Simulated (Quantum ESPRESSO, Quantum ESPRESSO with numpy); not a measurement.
# Strain and the band edges of CaS (Oldhamite), part 2 of 2

Wanted: volume and shear deformation potentials of CaS (Oldhamite), with elastic constants from the same runs.

Quantum ESPRESSO 7.5; DFT LDA, scalar-relativistic, plane waves, PseudoDojo norm-conserving pseudopotentials.

So far. Step 6 (Ground state of the strained cell: uniform, -1 %): The run ends at a pressure of -2.25 GPa. Step 8 (Ground state of the strained cell: along z, +1 %): The run ends at a pressure of -4.37 GPa.

The database entry behind the starting cell differs from later determinations by our own check (0.1 to 0.3 % short, probably kX units), so it need not match the best structure at ambient conditions.

### Step 10. Ground state of the strained cell: along z, -1 %

The opposite sign, so that central differences cancel the even orders.

The cell differs from the one that the last finished run ended in (a 4.041 → 4.001 Å, b 4.041 → 4.001 Å, α 60.2 → 59.8°, β 60.2 → 59.8°, γ 59.7 → 60.3°).

Contents of scf.in:

```
&CONTROL
  calculation = 'scf'
  prefix      = 'x'
  outdir      = './tmp'
  pseudo_dir  = './pseudo'
  tprnfor     = .true.
  tstress     = .true.
/
&SYSTEM
  ibrav       = 0
  nat         = 2
  ntyp        = 2
  ecutwfc     = 72.0
  occupations = 'fixed'
  nbnd        = 10
/
&ELECTRONS
  conv_thr         = 1.0d-10
  mixing_beta      = 0.7
  electron_maxstep = 100
/
ATOMIC_SPECIES
 Ca     40.0780  Ca.upf
 S      32.0600  S.upf
CELL_PARAMETERS angstrom
     0.000000000    2.843000000    2.814570000
     2.843000000    0.000000000    2.814570000
     2.843000000    2.843000000    0.000000000
ATOMIC_POSITIONS crystal
 Ca     0.000000000   0.000000000   0.000000000
 S      0.500000000   0.500000000   0.500000000
K_POINTS automatic
 6 6 6 0 0 0
```

The run is started by

```
$ OMP_NUM_THREADS=1 mpirun -n 4 pw.x -nk 4 -in scf.in > scf.out
```

What it wrote:

```text
[banner, memory and clock lines left out]
Program PWSCF v.7.5

     Message from routine setup:
     using ibrav=0 with symmetry is DISCOURAGED, use correct ibrav instead

     G-vector sticks info

     bravais-lattice index     =            0
     lattice parameter (alat)  =       7.5600  a.u.
     unit-cell volume          =     307.0382 (a.u.)^3
     number of atoms/cell      =            2
     number of atomic types    =            2
     number of electrons       =        16.00
[...]
atom    2 type  2   force =     0.00000000    0.00000000    0.00000000

     Total force =     0.000000     Total SCF correction =     0.000000

     Computing stress (Cartesian axis) and pressure

          total   stress  (Ry/bohr**3)                   (kbar)     P=      -33.48
  -0.00025054   0.00000000  -0.00000000          -36.86        0.00       -0.00
   0.00000000  -0.00025054  -0.00000000            0.00      -36.86       -0.00
  -0.00000000   0.00000000  -0.00018165           -0.00        0.00      -26.72

     XML data file, charge density, pseudopotentials, collected wavefunctions
[key lines of the parts left out:]
!    total energy              =     -99.79788795 Ry
convergence has been achieved in   9 iterations
```

It took 4.5 s on 4 MPI ranks of Intel Xeon 6975P-C (Granite Rapids), shared host; peak memory 0.36 GiB.

The run ends at a pressure of -3.35 GPa.

### Step 11. Strained cell: along z, -1 %

Contents of bands.in:

```
&CONTROL
  verbosity = 'high'
  calculation = 'bands'
  prefix      = 'x'
  outdir      = './tmp'
  pseudo_dir  = './pseudo'
/
&SYSTEM
  nbnd = 16
  ibrav       = 0
  nat         = 2
  ntyp        = 2
  ecutwfc     = 72.0
  occupations = 'fixed'
/
&ELECTRONS
  diago_full_acc = .true.
  diago_thr_init = 1.0d-9
  conv_thr         = 1.0d-10
  mixing_beta      = 0.7
  electron_maxstep = 100
/
ATOMIC_SPECIES
 Ca     40.0780  Ca.upf
 S      32.0600  S.upf
CELL_PARAMETERS angstrom
     0.000000000    2.843000000    2.814570000
     2.843000000    0.000000000    2.814570000
     2.843000000    2.843000000    0.000000000
ATOMIC_POSITIONS crystal
 Ca     0.000000000   0.000000000   0.000000000
 S      0.500000000   0.500000000   0.500000000
K_POINTS crystal
 4
   0.000000000  0.500000000  0.500000000 1
   0.500000000  0.000000000  0.500000000 1
   0.500000000  0.500000000  0.000000000 1
   0.000000000  0.000000000  0.000000000 1
```

The run is started by

```
$ OMP_NUM_THREADS=1 mpirun -n 4 pw.x -nk 4 -in bands.in > bands.out
```

What it wrote:

```text
[banner, memory and clock lines left out]
Program PWSCF v.7.5

     Atomic positions and unit cell read from directory:
     ./tmp/x.save/

     Message from routine setup:
     using ibrav=0 with symmetry is DISCOURAGED, use correct ibrav instead

     G-vector sticks info

     bravais-lattice index     =            0
     lattice parameter (alat)  =       7.5600  a.u.
     unit-cell volume          =     307.0382 (a.u.)^3
     number of atoms/cell      =            2
     number of atomic types    =            2
     number of electrons       =        16.00
[...]
-32.8119 -14.1847 -14.1016 -14.0991  -4.7367   3.6052   5.1402   5.1540
     8.0858  11.4352  11.8071  12.6162  12.6554  12.6596  16.1900  17.8580

          k = 0.0000 0.7036 0.0000 (  3202 PWs)   bands (ev):

   -32.8119 -14.1847 -14.1016 -14.0991  -4.7367   3.6052   5.1402   5.1540
[...]
k = 0.0000 0.0000 0.7107 (  3210 PWs)   bands (ev):

[...]
k = 0.0000 0.0000 0.0000 (  3135 PWs)   bands (ev):

   -32.8290 -14.0473 -14.0473 -14.0461  -5.3858   5.9634   5.9634   5.9720
     9.9039   9.9039   9.9221   9.9770  10.5571  10.6044  16.6332  19.0139

     XML data file, pseudopotentials, collected wavefunctions
```

It took 1.4 s on 4 MPI ranks; peak memory 0.36 GiB.

From the highest filled level of the list; bands 1 to 8 are filled. Levels at the listed points:

```tsv
k1	k2	k3	band 6 (eV)	band 7 (eV)	band 8 (eV)	band 9 (eV)	band 10 (eV)	band 11 (eV)
0	0.5	0.5	-2.367	-0.8318	-0.818	2.114	5.463	5.835
0.5	0	0.5	-2.367	-0.8318	-0.818	2.114	5.463	5.835
0.5	0.5	0	-2.329	-0.86	-0.86	2.107	5.496	5.811
0	0	0	-0.0087	-0.0087	0	3.932	3.932	3.95
```

### Step 12. Ground state of the strained cell: shear along [111], +1 %

A shear along [111] gives the trigonal potential and C44.

The cell differs from the one that the last finished run ended in (a 4.001 → 4.061 Å, b 4.001 → 4.061 Å, c 4.021 → 4.061 Å, α 59.8 → 58.7°, β 59.8 → 58.7°, γ 60.3 → 58.7°).

Edit scf.in of step 10 so:

```diff
@@ -25,5 +25,5 @@
 CELL_PARAMETERS angstrom
-     0.000000000    2.843000000    2.814570000
-     2.843000000    0.000000000    2.814570000
-     2.843000000    2.843000000    0.000000000
+     0.056860000    2.871430000    2.871430000
+     2.871430000    0.056860000    2.871430000
+     2.871430000    2.871430000    0.056860000
 ATOMIC_POSITIONS crystal
```

The run is started by

```
$ OMP_NUM_THREADS=1 mpirun -n 4 pw.x -nk 4 -in scf.in > scf.out
```

What it wrote:

```text
[banner, memory and clock lines left out]
Program PWSCF v.7.5

     Message from routine setup:
     using ibrav=0 with symmetry is DISCOURAGED, use correct ibrav instead

     G-vector sticks info

     bravais-lattice index     =            0
     lattice parameter (alat)  =       7.6746  a.u.
     unit-cell volume          =     310.0471 (a.u.)^3
     number of atoms/cell      =            2
     number of atomic types    =            2
     number of electrons       =        16.00
[...]
atom    2 type  2   force =    -0.00000000    0.00000000   -0.00000000

     Total force =     0.000000     Total SCF correction =     0.000000

     Computing stress (Cartesian axis) and pressure

          total   stress  (Ry/bohr**3)                   (kbar)     P=      -38.83
  -0.00026396  -0.00004901  -0.00004901          -38.83       -7.21       -7.21
  -0.00004901  -0.00026396  -0.00004901           -7.21      -38.83       -7.21
  -0.00004901  -0.00004901  -0.00026396           -7.21       -7.21      -38.83

     XML data file, charge density, pseudopotentials, collected wavefunctions
[key lines of the parts left out:]
!    total energy              =     -99.79677150 Ry
convergence has been achieved in   9 iterations
```

The job ended after 4.7 s (4 MPI ranks; peak memory 0.36 GiB).

The run ends at a pressure of -3.88 GPa.

### Step 13. Strained cell: shear along [111], +1 %

Edit bands.in of step 11 so:

```diff
@@ -26,5 +26,5 @@
 CELL_PARAMETERS angstrom
-     0.000000000    2.843000000    2.814570000
-     2.843000000    0.000000000    2.814570000
-     2.843000000    2.843000000    0.000000000
+     0.056860000    2.871430000    2.871430000
+     2.871430000    0.056860000    2.871430000
+     2.871430000    2.871430000    0.056860000
 ATOMIC_POSITIONS crystal
```

The run is started by

```
$ OMP_NUM_THREADS=1 mpirun -n 4 pw.x -nk 4 -in bands.in > bands.out
```

What it wrote:

```text
[banner, memory and clock lines left out]
Program PWSCF v.7.5

     Atomic positions and unit cell read from directory:
     ./tmp/x.save/

     Message from routine setup:
     using ibrav=0 with symmetry is DISCOURAGED, use correct ibrav instead

     G-vector sticks info

     bravais-lattice index     =            0
     lattice parameter (alat)  =       7.6746  a.u.
     unit-cell volume          =     310.0471 (a.u.)^3
     number of atoms/cell      =            2
     number of atomic types    =            2
     number of electrons       =        16.00
[...]
-32.9510 -14.3179 -14.2359 -14.2346  -4.8101   3.5355   4.9691   5.1160
     8.0031  11.3243  11.6217  12.4720  12.4928  12.5503  16.0093  17.6521

          k =-0.0071 0.7144-0.0071 (  3214 PWs)   bands (ev):

   -32.9510 -14.3179 -14.2359 -14.2346  -4.8101   3.5355   4.9691   5.1160
[...]
k =-0.0071-0.0071 0.7144 (  3214 PWs)   bands (ev):

[...]
k = 0.0000 0.0000 0.0000 (  3209 PWs)   bands (ev):

   -32.9676 -14.1849 -14.1849 -14.1811  -5.4540   5.7609   5.9201   5.9201
     9.5637   9.8787   9.9023   9.9023  10.4733  10.4733  16.5120  18.7990

     XML data file, pseudopotentials, collected wavefunctions
```

Wall time 1.3 s (4 MPI ranks); peak memory 0.36 GiB; 4.6 s of CPU time.

From the highest filled level of the list; bands 1 to 8 are filled. Levels at the listed points:

```tsv
k1	k2	k3	band 6 (eV)	band 7 (eV)	band 8 (eV)	band 9 (eV)	band 10 (eV)	band 11 (eV)
0	0.5	0.5	-2.385	-0.951	-0.804	2.083	5.404	5.702
0.5	0	0.5	-2.385	-0.951	-0.804	2.083	5.404	5.702
0.5	0.5	0	-2.385	-0.951	-0.804	2.083	5.404	5.702
0	0	0	-0.1592	0	0	3.644	3.959	3.982
```

### Step 14. Ground state of the strained cell: shear along [111], -1 %

The opposite sign, so that central differences cancel the even orders.

The cell differs from the one that the last finished run ended in (a 4.061 → 3.981 Å, b 4.061 → 3.981 Å, c 4.061 → 3.981 Å, α 58.7 → 61.3°, β 58.7 → 61.3°, γ 58.7 → 61.3°).

Edit scf.in of step 12 so:

```diff
@@ -25,5 +25,5 @@
 CELL_PARAMETERS angstrom
-     0.056860000    2.871430000    2.871430000
-     2.871430000    0.056860000    2.871430000
-     2.871430000    2.871430000    0.056860000
+    -0.056860000    2.814570000    2.814570000
+     2.814570000   -0.056860000    2.814570000
+     2.814570000    2.814570000   -0.056860000
 ATOMIC_POSITIONS crystal
```

The run is started by

```
$ OMP_NUM_THREADS=1 mpirun -n 4 pw.x -nk 4 -in scf.in > scf.out
```

What it wrote:

```text
[banner, memory and clock lines left out]
Program PWSCF v.7.5

     Message from routine setup:
     using ibrav=0 with symmetry is DISCOURAGED, use correct ibrav instead

     G-vector sticks info

     bravais-lattice index     =            0
     lattice parameter (alat)  =       7.5226  a.u.
     unit-cell volume          =     310.0459 (a.u.)^3
     number of atoms/cell      =            2
     number of atomic types    =            2
     number of electrons       =        16.00
[...]
atom    2 type  2   force =    -0.00000000   -0.00000000   -0.00000000

     Total force =     0.000000     Total SCF correction =     0.000000

     Computing stress (Cartesian axis) and pressure

          total   stress  (Ry/bohr**3)                   (kbar)     P=      -38.84
  -0.00026400   0.00004523   0.00004523          -38.84        6.65        6.65
   0.00004523  -0.00026400   0.00004523            6.65      -38.84        6.65
   0.00004523   0.00004523  -0.00026400            6.65        6.65      -38.84

     XML data file, charge density, pseudopotentials, collected wavefunctions
[key lines of the parts left out:]
!    total energy              =     -99.79678937 Ry
convergence has been achieved in  10 iterations
```

The job ended after 5 s (4 MPI ranks; peak memory 0.36 GiB).

The run ends at a pressure of -3.88 GPa.

### Step 15. Strained cell: shear along [111], -1 %

Edit bands.in of step 13 so:

```diff
@@ -26,5 +26,5 @@
 CELL_PARAMETERS angstrom
-     0.056860000    2.871430000    2.871430000
-     2.871430000    0.056860000    2.871430000
-     2.871430000    2.871430000    0.056860000
+    -0.056860000    2.814570000    2.814570000
+     2.814570000   -0.056860000    2.814570000
+     2.814570000    2.814570000   -0.056860000
 ATOMIC_POSITIONS crystal
```

The run is started by

```
$ OMP_NUM_THREADS=1 mpirun -n 4 pw.x -nk 4 -in bands.in > bands.out
```

What it wrote:

```text
[banner, memory and clock lines left out]
Program PWSCF v.7.5

     Atomic positions and unit cell read from directory:
     ./tmp/x.save/

     Message from routine setup:
     using ibrav=0 with symmetry is DISCOURAGED, use correct ibrav instead

     G-vector sticks info

     bravais-lattice index     =            0
     lattice parameter (alat)  =       7.5226  a.u.
     unit-cell volume          =     310.0459 (a.u.)^3
     number of atoms/cell      =            2
     number of atomic types    =            2
     number of electrons       =        16.00
[...]
-32.9509 -14.3177 -14.2366 -14.2339  -4.8101   3.5355   4.9671   5.1179
     8.0035  11.3241  11.6200  12.4740  12.5045  12.5388  16.0115  17.6527

          k = 0.0071 0.7002 0.0071 (  3212 PWs)   bands (ev):

   -32.9509 -14.3177 -14.2366 -14.2339  -4.8101   3.5355   4.9671   5.1179
[...]
k = 0.0071 0.0071 0.7002 (  3212 PWs)   bands (ev):

[...]
k = 0.0000 0.0000 0.0000 (  3209 PWs)   bands (ev):

   -32.9675 -14.1861 -14.1823 -14.1823  -5.4541   5.8172   5.8172   5.9663
     9.6957   9.7448   9.7448  10.0636  10.4727  10.4727  16.5127  18.8415

     XML data file, pseudopotentials, collected wavefunctions
```

Elapsed: 1.4 s, on 4 MPI ranks; peak memory 0.36 GiB.

From the highest filled level of the list; bands 1 to 8 are filled. Levels at the listed points:

```tsv
k1	k2	k3	band 6 (eV)	band 7 (eV)	band 8 (eV)	band 9 (eV)	band 10 (eV)	band 11 (eV)
0	0.5	0.5	-2.431	-0.9992	-0.8483	2.037	5.358	5.654
0.5	0	0.5	-2.431	-0.9992	-0.8483	2.037	5.358	5.654
0.5	0.5	0	-2.431	-0.9992	-0.8483	2.037	5.358	5.654
0	0	0	-0.149	-0.149	0	3.729	3.779	3.779
```

### Step 16. Deformation potentials

Levels of different cells share no zero. Differences between bands need none; single edges are taken against the potential at the nuclei and a deep semicore band.

This step: DFT LDA, scalar-relativistic, plane waves, PseudoDojo norm-conserving pseudopotentials (Quantum ESPRESSO with numpy post-processing).

Numbers from this step:

```yaml
bulk_modulus: 51 GPa
conduction_volume_potential: 5.724 eV, from the deepest semicore band
valence_volume_potential: 3.395 eV, from the deepest semicore band
c11: 113.5 GPa
c12: 19.7 GPa
c44: 34.7 GPa
shear_deformation_potential_b: -0.257 eV (Bir-Pikus, valence band at Γ)
shear_deformation_potential_d: -2.966 eV (Bir-Pikus, valence band at Γ)
u_of_the_x_valleys: 0.603 eV, Herring-Vogt Xi_u of that conduction valley
effective_acoustic_potentials: 5.74, 4.82 eV, electrons and holes, as the scattering model takes them: the volume part, with a shear part where a uniaxial potential or b and d were obtained; below cubic symmetry the r.m.s. over the strain directions that were run, each counted once
volume_deformation_potential_of_the_gap: 2.329 eV, dE_gap/dlnV
pressure_coefficient_of_the_gap: -45.7 meV/GPa
```

Central differences at +-0.01; hydro per unit volume strain; trig: xy = yz = xz; mean over a degenerate set; potential at the nuclei: smooth potential under a Gaussian of 0.2 Å, mean over atoms; neither reference gives absolute potentials. Deformation, by row:

```tsv
strain	band	point	kx (Å⁻¹)	ky (Å⁻¹)	kz (Å⁻¹)	dE/d(strain), from the electrostatic potential at the nuclei (eV)	the same from the deepest semicore band (eV)	lowest branch less the mean (eV)	highest branch less the mean (eV)
hydro	conduction	X	-1.105	0	0	4.256	5.724	-	-
hydro	valence	Γ	0	0	0	1.927	3.395	0	0
zz	conduction	X	-1.105	0	0	4.058	5.524	-	-
zz	conduction	X	0	0	-1.105	4.661	6.127	-	-
zz	valence	Γ	0	0	0	1.93	3.396	-0.515	0.257
trig	conduction	X	-1.105	0	0	-0.018	-0.016	-	-
trig	valence	Γ	0	0	0	0.005	0.008	-10.27	5.137
```

One per cent more volume, by uniform scaling, moves the gap of 2.14 eV by +23 meV.

### Step 17. Summary of results

```
bulk modulus                            : 51 GPa
conduction volume potential             : 5.724 eV, from the deepest semicore band
valence volume potential                : 3.395 eV, from the deepest semicore band
C11                                     : 113.5 GPa
C12                                     : 19.7 GPa
C44                                     : 34.7 GPa
shear deformation potential b           : -0.257 eV (Bir-Pikus, valence band at Γ)
shear deformation potential d           : -2.966 eV (Bir-Pikus, valence band at Γ)
Ξu of the X valleys                     : 0.603 eV, Herring-Vogt Xi_u of that conduction valley
effective acoustic potentials           : 5.74, 4.82 eV, electrons and holes, as the scattering model takes them: the volume part, with a shear part where a uniaxial potential or b and d were obtained; below cubic symmetry the r.m.s. over the strain directions that were run, each counted once
volume deformation potential of the gap : 2.329 eV, dE_gap/dlnV
pressure coefficient of the gap         : -45.7 meV/GPa
```

The gap changes by 2.33 eV per unit of uniform volume strain, and by -46 meV per GPa of hydrostatic pressure. Uniform shrinking of the cell narrows the gap. Differences between bands need no reference. Shifts of a single edge depend on the reference, and neither one used here is absolute. Without spin–orbit coupling the valence top is threefold; the coupling would split off one band and change the heavy-hole masses.

[Launcher and loader lines and one remark on files are left out of these logs.]

[Logs are printed without paths, hosts, clocks, repeated set-up lines and the standing remarks that a program may print on its own settings, such as how far it seeks lower states.]

[Hosts, paths, dates, database ids (printed as entryN), source tags and the programs' standing remarks are cut or masked in the printed files.]
